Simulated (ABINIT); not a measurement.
# Quasiparticle gap of NaH (Fm-3m) in ABINIT, part 3 of 3

Aim: the G0W0 gap of NaH (Fm-3m) on PBE, step by step.

ABINIT 10.8.3; PBE and many-body steps on it, plane waves. Known limits of the many-body steps: not at the basis limit; coarse k mesh.

So far. Step 3 (Bands along the symmetry lines): The gap is 3.829 eV, as in the run before at this level. Step 4 (Empty states on the mesh, 4×4×4 mesh, 29 bands): On this mesh the gap is 3.829 eV.

### 5. Screening, 4×4×4 mesh, 25 bands, screening to 108.8 eV

The RPA dielectric matrix is built and inverted for each q.

This step: RPA screening on PBE, plane waves, norm-conserving pseudopotentials.

run.abi reads:

```
acell 3*1.0 Angstrom
rprim 
  -0.000000000000 2.386421665200 2.386421665200
  2.386421665200 -0.000000000000 2.386421665200
  2.386421665200 2.386421665200 -0.000000000000
ntypat 2
znucl 11 1
natom 2
typat 1 2
xred 
  0.000000000000 0.000000000000 0.000000000000
  0.500000000000 0.500000000000 0.500000000000
pp_dirpath "pseudos"
pseudos "Na.upf, H.upf"
ecut 38
ngkpt 4 4 4
nshiftk 1
shiftk 0 0 0
kptopt 1
chksymbreak 0
istwfk *1
occopt 1
irdwfk 1
optdriver 3
nband 25
ecuteps 4
inclvkb 2
awtr 1
symchi 1
indata_prefix "in"
outdata_prefix "out"
tmpdata_prefix "tmp"
```

On the command line:

```console
OMP_NUM_THREADS=1 mpirun -n 4 abinit run.abi > log
```

Numbers of over 12 decimals in the logs are rounded to 6 here.

The program printed:

```text
.Version 10.8.3 of ABINIT. v10.8.2 released Aug 2026.

 Symmetries : space group Fm -3 m (#225); Bravais cF (face-center cubic)
[... echo of the input left out ...]
== DATASET  1 ==================================================================
-   mpi_nproc: 4, omp_nthreads: 1 (-1 if OMP is not activated)

--- !DatasetInfo
iteration_state: {dtset: 1, }
dimensions: {natom: 2, nkpt: 8, mband: 25, nsppol: 1, nspinor: 1, nspden: 1, mpw: 2085, }
cutoff_energies: {ecut:  38.0, pawecutdg:  -1.0, }
electrons: {nelect:   1.00000000E+01, charge:   0.00000000E+00, occopt:   1.00000000E+00, tsmear:   1.00000000E-02, }

 SCREENING: Calculation of the susceptibility and dielectric matrices

 Based on a program developped by R.W. Godby, V. Olevano, G. Onida, and L. Reining.
 Incorporated in ABINIT by V. Olevano, G.-M. Rignanese, and M. Torrent.
.Using double precision arithmetic ; gwpc =  8

[... cell and pseudopotentials left out ...]
--------------------------------------------------------------------------------

 ==== K-mesh for the wavefunctions ====
 Number of points in the irreducible wedge :     8
[... list of points left out ...]
 Together with 48 symmetry operations and time-reversal symmetry
 yields    64 points in the full Brillouin Zone.

 ==== Q-mesh for the screening function ====
 Number of points in the irreducible wedge :     8
[... list of points left out ...]
 Together with 48 symmetry operations and time-reversal symmetry
 yields    64 points in the full Brillouin Zone.

 setmesh: FFT mesh size selected  =    24x   24x   24
          total number of points  =        13824

 vcoul_init : cutoff-mode = AUXILIARY_FUNCTION
 q-points for optical limit:   1
     1)      0.000010    0.000020    0.000030

- screening: taking advantage of time-reversal symmetry
- Maximum band index for partially occupied states nbvw = 5
- Remaining bands to be divided among processors   nbcw = 20
- Number of bands treated by each node ~5

 Number of electrons calculated from density =   10.0000; Expected =   10.0000
 average of density, n =  0.054517
 r_s =    1.6360
 omega_plasma =   22.5228 [eV]

 calculating chi0 at frequencies [eV] :
  1    0.000000E+00    0.000000E+00
  2    0.000000E+00    2.252276E+01

--------------------------------------------------------------------------------
  q-point number  1        q = ( 0.000000, 0.000000, 0.000000) [r.l.u.]
--------------------------------------------------------------------------------
[... chi0 elements left out ...]
 For q-point:  0.000010 0.000020 0.000030
  dielectric constant =   2.8707
  dielectric constant without local fields =   3.1801

  Average fulfillment of the sum rule on Im[epsilon] for q-point    1 :     29.50  [%]
[... wings left out ...]
  q-point number  2        q = ( 0.250000, 0.000000, 0.000000) [r.l.u.]
--------------------------------------------------------------------------------
[... chi0 elements left out ...]
  Average fulfillment of the sum rule on Im[epsilon] for q-point    2 :     41.87  [%]

 [... 6 further q-points ...]
```

It took 2.9 s on 4 MPI ranks of Intel Xeon Platinum 8488C (Sapphire Rapids), shared host; peak memory 0.1 GiB.

This step gave:

| Quantity | Value |
| --- | --- |
| ε∞ with local fields, on this mesh, along the program's q direction | 2.871 |
| the same without local fields | 3.180 |
| plasma frequency | 22.52 eV |
| plane waves in the screening matrix | 65 |

Local fields lower ε∞ by 10 %. On a Γ-centred mesh this coarse the value itself is usually too large, while a short band sum pulls it down.

### 6. Self-energy, 4×4×4 mesh, 25 bands, screening to 108.8 eV

The self-energy is evaluated for the states that the input lists, and the levels follow from it, in one-shot runs by the linearised quasiparticle equation.

This step: G0W0 on PBE, plane waves, norm-conserving pseudopotentials.

Changes to run.abi since step 5:

```diff
@@ -23,8 +23,19 @@
 irdwfk 1
-optdriver 3
+optdriver 4
 nband 25
+gwcalctyp 0
+ecutsigx 38
+symsigma 1
+nkptgw 3
+kptgw 
+  -0.2500000000 0.5000000000 0.2500000000
+  0.5000000000 0.0000000000 0.0000000000
+  0.0000000000 0.0000000000 0.0000000000
+bdgw 
+  4 7
+  3 7
+  2 9
 ecuteps 4
-inclvkb 2
-awtr 1
-symchi 1
+irdscr 1
+ppmodel 1
 indata_prefix "in"
```

The program printed:

```text
.Version 10.8.3 of ABINIT. v10.8.2 released Aug 2026.

 Symmetries : space group Fm -3 m (#225); Bravais cF (face-center cubic)
[... echo of the input left out ...]
== DATASET  1 ==================================================================
-   mpi_nproc: 4, omp_nthreads: 1 (-1 if OMP is not activated)

--- !DatasetInfo
iteration_state: {dtset: 1, }
dimensions: {natom: 2, nkpt: 8, mband: 25, nsppol: 1, nspinor: 1, nspden: 1, mpw: 2085, }
cutoff_energies: {ecut:  38.0, pawecutdg:  -1.0, }
electrons: {nelect:   1.00000000E+01, charge:   0.00000000E+00, occopt:   1.00000000E+00, tsmear:   1.00000000E-02, }

 SIGMA: Calculation of the GW corrections

 Based on a program developped by R.W. Godby, V. Olevano, G. Onida, and L. Reining.
 Incorporated in ABINIT by V. Olevano, G.-M. Rignanese, and M. Torrent.
.Using double precision arithmetic ; gwpc =  8

[... cell and pseudopotentials left out ...]
--------------------------------------------------------------------------------

 ==== K-mesh for the wavefunctions ====
 Number of points in the irreducible wedge :     8
[... list of points left out ...]
 Together with 48 symmetry operations and time-reversal symmetry
 yields    64 points in the full Brillouin Zone.

 ==== Q-mesh for screening function ====
 Number of points in the irreducible wedge :     8
[... list of points left out ...]
 Together with 48 symmetry operations and time-reversal symmetry
 yields    64 points in the full Brillouin Zone.

 vcoul_init : cutoff-mode = AUXILIARY_FUNCTION
 q-points for optical limit:   1
     1)      0.000010    0.000020    0.000030
 setmesh: FFT mesh size selected  =    36x   36x   36
          total number of points  =        46656

 Number of electrons calculated from density =   10.0000; Expected =   10.0000
 average of density, n =  0.054517
 r_s =    1.6360
 omega_plasma =   22.5228 [eV]

 === KS Band Gaps ===
  >>>> For spin  1
   Minimum direct gap =   4.7080 [eV], located at k-point      :   0.5000  0.0000  0.0000
   Fundamental gap    =   3.8291 [eV], Top of valence bands at :  -0.2500  0.5000  0.2500
                                       Bottom of conduction at :   0.5000  0.0000  0.0000
 SIGMA fundamental parameters:
 PLASMON POLE MODEL  1
 number of plane-waves for SigmaX                 2085
 number of plane-waves for SigmaC and W             65
 number of plane-waves for wavefunctions          2085
 number of bands                                    25
 number of independent spin polarizations            1
 number of spinorial components                      1
 number of k-points in IBZ                           8
 number of q-points in IBZ                           8
 number of symmetry operations                      48
 number of k-points in BZ                           64
 number of q-points in BZ                           64
 number of frequencies for dSigma/dE                 9
 frequency step for dSigma/dE [eV]                0.25
 number of omega for Sigma on real axis              0
 max omega for Sigma on real axis  [eV]           0.00
 zcut for avoiding poles [eV]                     0.10

 EPSILON^-1 parameters (SCR file):
 dimension of the eps^-1 matrix on file             65
 dimension of the eps^-1 matrix used                65
 number of plane-waves for wavefunctions          2085
 number of bands                                    25
 number of q-points in IBZ                           8
 number of frequencies                               2
 number of real frequencies                          1
 number of imag frequencies                          1

 matrix elements of self-energy operator (all in [eV])

 Perturbative Calculation

--- !SelfEnergy_ee
iteration_state: {dtset: 1, }
kpoint     : [  -0.250,    0.500,    0.250, ]
spin       : 1
KS_gap     :    6.132
QP_gap     :    8.351
Delta_QP_KS:    2.219
data: !SigmaeeData |
     Band     E0 <VxcDFT>   SigX SigC(E0)      Z dSigC/dE  Sig(E)    E-E0       E
        4 -22.617 -29.035 -40.946   5.256   0.791  -0.264 -34.300  -5.266 -27.882
        5  -0.504 -10.693 -14.267   1.905   0.773  -0.293 -11.984  -1.291  -1.795
        6   5.628  -7.523  -3.223  -3.167   0.819  -0.221  -6.595   0.928   6.556
        7   5.628  -7.523  -3.223  -3.167   0.819  -0.221  -6.595   0.928   6.556

--- !SelfEnergy_ee
iteration_state: {dtset: 1, }
kpoint     : [   0.500,    0.000,    0.000, ]
spin       : 1
KS_gap     :    4.708
QP_gap     :    6.949
Delta_QP_KS:    2.241
data: !SigmaeeData |
     Band     E0 <VxcDFT>   SigX SigC(E0)      Z dSigC/dE  Sig(E)    E-E0       E
        3 -22.592 -29.105 -41.016   5.263   0.798  -0.253 -34.410  -5.305 -27.897
        4 -22.592 -29.105 -41.016   5.263   0.798  -0.253 -34.410  -5.305 -27.897
        5  -1.383 -10.422 -14.338   2.092   0.770  -0.299 -11.826  -1.404  -2.787
        6   3.325  -7.310  -3.428  -2.872   0.829  -0.207  -6.473   0.837   4.162
        7  10.536  -8.696  -3.348  -4.005   0.766  -0.306  -7.668   1.028  11.564

--- !SelfEnergy_ee
iteration_state: {dtset: 1, }
kpoint     : [   0.000,    0.000,    0.000, ]
spin       : 1
KS_gap     :   14.468
QP_gap     :   17.469
Delta_QP_KS:    3.002
data: !SigmaeeData |
     Band     E0 <VxcDFT>   SigX SigC(E0)      Z dSigC/dE  Sig(E)    E-E0       E
        2 -22.579 -29.135 -41.051   5.259   0.795  -0.257 -34.429  -5.294 -27.873
        3 -22.579 -29.135 -41.051   5.259   0.795  -0.257 -34.429  -5.294 -27.873
        4 -22.579 -29.135 -41.051   5.259   0.795  -0.257 -34.429  -5.294 -27.873
        5  -4.222  -8.941 -13.920   2.769   0.730  -0.370 -10.554  -1.613  -5.835
        6  10.246 -10.810  -5.034  -3.926   0.750  -0.333  -9.422   1.389  11.635
        7  15.444  -6.474  -1.257  -4.293   0.660  -0.514  -5.864   0.610  16.054
        8  15.444  -6.474  -1.257  -4.293   0.660  -0.514  -5.864   0.610  16.054
        9  15.444  -6.474  -1.257  -4.293   0.660  -0.514  -5.864   0.610  16.054

== END DATASET(S) ==============================================================
================================================================================

 -outvars: echo values of variables after computation  --------
           etotal      0.0000000000E+00
            nband          25
             nkpt           8
          spgroup         225
 [... the other variables as echoed above ...]

 Calculation completed.
```

Run time: 2.9 s. Hardware: 4 MPI ranks; peak memory 0.13 GiB; 11 s of CPU time.

This step gave:

| Item | Value |
| --- | --- |
| G0W0 gap on the points computed | 5.957 eV |
| starting gap on the mesh | 3.829 eV |
| k of the valence top | -0.25, 0.5, 0.25 |
| k of the conduction bottom | 0.5, 0, 0 |
| Z at the valence top | 0.773 |
| Z at the conduction bottom | 0.829 |
| least direct G0W0 gap on the computed points | 6.949 eV |

The gap on the mesh goes from 3.83 eV to 5.96 eV, a correction of +2.13 eV.

Limits: finite bands, cutoff and mesh; coarse k mesh. v1 is the top filled band, c1 the lowest empty one. The levels before and after the correction (eV, zero at the valence-band top of each column):

|  | conduction bottom | valence top |
| --- | --- | --- |
| Kohn-Sham | 3.83 | 0.00 |
| G0W0 | 5.96 | 0.00 |

|  | level | energy (eV) |
| --- | --- | --- |
| Kohn-Sham | (-0.25 0.5 0.25) v2 | -22.113 |
| Kohn-Sham | (-0.25 0.5 0.25) v1 | 0.000 |
| Kohn-Sham | (-0.25 0.5 0.25) c1-c2 | 6.132 |
| Kohn-Sham | (0.5 0 0) v3-v2 | -22.087 |
| Kohn-Sham | (0.5 0 0) v1 | -0.879 |
| Kohn-Sham | (0.5 0 0) c1 | 3.829 |
| Kohn-Sham | (0.5 0 0) c2 | 11.040 |
| G0W0 | (-0.25 0.5 0.25) v2 | -26.087 |
| G0W0 | (-0.25 0.5 0.25) v1 | 0.000 |
| G0W0 | (-0.25 0.5 0.25) c1-c2 | 8.351 |
| G0W0 | (0.5 0 0) v3-v2 | -26.102 |
| G0W0 | (0.5 0 0) v1 | -0.992 |
| G0W0 | (0.5 0 0) c1 | 5.957 |
| G0W0 | (0.5 0 0) c2 | 13.359 |

### 7. Where the time went

Times are wall times on 4 MPI ranks of Intel Xeon Platinum 8488C (Sapphire Rapids), shared host, good to a factor of about two.

| step | time | share | memory (GiB) |
| --- | --- | --- | --- |
| ground state | 6.3 s | 31 % | 0.3 |
| bands along the symmetry lines | 5.2 s | 26 % | 0.29 |
| empty states on the mesh | 2.9 s | 14 % | 0.07 |
| screening | 2.9 s | 14 % | 0.1 |
| self-energy | 2.9 s | 14 % | 0.13 |

### 8. Results

- PBE gap: 3.83 eV, indirect
- G0W0 gap on the mesh: 5.96 eV
- GW settings: 4×4×4 mesh, 25 bands, screening to 108.8 eV, Godby-Needs plasmon pole
- known limits: not at the basis limit; coarse k mesh

**Reading.** G0W0 moves the gap on the mesh from 3.83 eV to 5.96 eV (+2.13 eV), with Z of 0.77 and 0.83 at the edges. Local fields lower the RPA ε∞ on this mesh from 3.18 to 2.87; a Γ-centred mesh this coarse tends to raise both, most where the direct gap is narrow, while a short band sum lowers them. Only 3 of the mesh's irreducible points were corrected, so a valley elsewhere could overtake. Bands and cutoff are finite, so the gap is not at the basis limit. The miss can reach some tenths of an eV and take either sign; the mesh is an error of its own. In the G0W0 run levels were corrected at 3 k points alone, so a gap called «on the mesh» is the least over those, and an edge elsewhere would be missed. The 4×4×4 mesh is coarse for this cell, which bears on the long-range parts of exchange and screening.

[Paths, hosts, dates, memory and timing lines, banners, echoed tables and standing remarks are left out of the program output.]

[Logs are printed without paths, hosts, clocks, repeated set-up lines and the standing remarks that a program may print on its own settings, such as how far it seeks lower states.]

[Runs of the session that timed out or met a known fault of the program may be left out.]

[Hosts, paths, dates, database ids (printed as entryN), source tags and the programs' standing remarks are cut or masked in the printed files.]

[G0W0 gaps are taken among the corrected bands and points alone; a level outside them can change the order at an edge.]

[Where the unnamed code stands beside ABINIT at settings called matched, ABINIT's density can come from a denser mesh and the files from another edition; pairs whose starting gaps differed by over 0.03 eV were left out, so agreement reads better than it is.]
